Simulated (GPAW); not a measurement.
Nb2CS2 (P-3m1), C K edge of atom 5, with 6 Nb at 2.24 Å (octahedral, site symmetry -3m). Method: GPAW, LDA, excited-electron core hole (neutral cell), 15-atom cell with 5.7 Å between holes, 5×5×3 k points, dipole transitions, Gaussian full width 0.9 eV up to 4 eV, rising linearly to 3.5 eV at 25 eV.

```
Nb S C
1.0
     3.26900    0.00000    0.00000
    -1.63450    2.83104    0.00000
     0.00000    0.00000    8.54700
Nb S C
2 2 1
Cartesian
  1.6345 0.9437 7.3419
  0.0000 1.8874 1.2051
  1.6345 0.9437 2.8462
  0.0000 1.8874 5.7008
  0.0000 0.0000 0.0000
```

Energy from the lowest empty level; a common scale on which the isotropic spectrum has a mean of 1 over the first 20 eV.

```
E (eV)  curve 1  curve 2
  -2.0     0.00     0.00
  -1.4     0.00     0.00
  -0.8     0.00     0.00
  -0.2     0.05     0.13
   0.4     0.52     0.63
   1.0     2.14     1.40
   1.6     3.00     2.25
   2.2     2.82     1.44
   2.8     1.64     0.66
   3.4     1.47     0.58
   4.0     1.81     0.91
   4.6     1.42     2.15
   5.2     0.81     3.15
   5.8     0.56     2.07
   6.4     0.42     0.94
   7.0     0.39     0.75
   7.6     0.75     0.68
   8.2     1.40     0.64
   8.8     1.70     0.70
   9.4     1.43     0.87
  10.0     1.14     1.11
  10.6     1.02     1.23
  11.2     0.91     1.22
  11.8     0.76     1.15
  12.4     0.61     1.10
  13.0     0.54     1.05
  13.6     0.54     0.94
  14.2     0.57     0.79
  14.8     0.63     0.65
  15.4     0.71     0.52
  16.0     0.80     0.43
  16.6     0.88     0.36
  17.2     0.89     0.33
  17.8     0.82     0.33
  18.4     0.71     0.36
  19.0     0.60     0.41
  19.6     0.53     0.45
  20.2     0.48     0.46
  20.8     0.46     0.46
  21.4     0.45     0.45
  22.0     0.45     0.45
  22.6     0.46     0.47
  23.2     0.47     0.52
  23.8     0.48     0.58
  24.4     0.49     0.64
  25.0     0.50     0.69
  25.6     0.51     0.73
  26.2     0.53     0.76
  26.8     0.55     0.79
  27.4     0.57     0.82
  28.0     0.59     0.85
  28.6     0.60     0.87
  29.2     0.61     0.87
  29.8     0.63     0.85
  30.4     0.67     0.82
  31.0     0.74     0.79
  31.6     0.83     0.76
```

Q: The curves are for the electric vector along different Cartesian axes of the cell as given, averaged over the symmetry-equivalent atoms. Which is which?

Curve 1: along z (c), main maxima 1.8 eV (3.02), 3.9 eV (1.81) and 8.8 eV (1.70). Curve 2: along x (⊥ c) (the other in-plane axis gives the same curve within 3 %), main maxima 1.6 eV (2.25), 5.2 eV (3.15) and 10.8 eV (1.24). A K edge sees empty p states; the first features are C p mixed into the empty d states of the Nb neighbours, and the broad ones above probably into the cations' higher empty bands. Each direction probes the empty orbitals that point along it. The unit cell's mesh shows no gap over 0.35 eV. That is right for a metallic compound; for a small-gap or correlated insulator it would be the fault of the functional or of the assumed magnetic order, and the hole would be screened too well. The holes are only 5.7 Å apart, so the shape is probably not converged with cell size; no larger cell was run here.

What the underlying runs cost (GPAW, LDA, Nb2CS2, cutoff 430 eV), all on 4 MPI ranks of AMD EPYC 9R45 (Zen 5), shared host:

| run | atoms | k-mesh | spectrum's k-mesh | empty bands | core hole | wall time |
| --- | --- | --- | --- | --- | --- | --- |
| SCF | 5 | 9×9×3 | – | – | – | 7.7 s |
| core-level spectrum | 15 | 4×4×3 | 5×5×3 | 174 | XCH | 86 s |

[Banner, clock and machine lines of the logs are left out without a mark of their own.]

[Logs are printed without paths, hosts, clocks, repeated set-up lines and the standing remarks that a program may print on its own settings, such as how far it seeks lower states.]

[Hosts, paths, dates, database ids (printed as entryN), source tags and the programs' standing remarks are cut or masked in the printed files.]

[Lists of maxima count a maximum above −3 eV only where it reaches 4 % of the highest in the window and stands out from its surroundings by 2 % of it (1.5 % where it reaches 55 %); shoulders and weaker maxima are passed over, and of the rest the first, up to two pre-edge ones and the few strongest are named.]
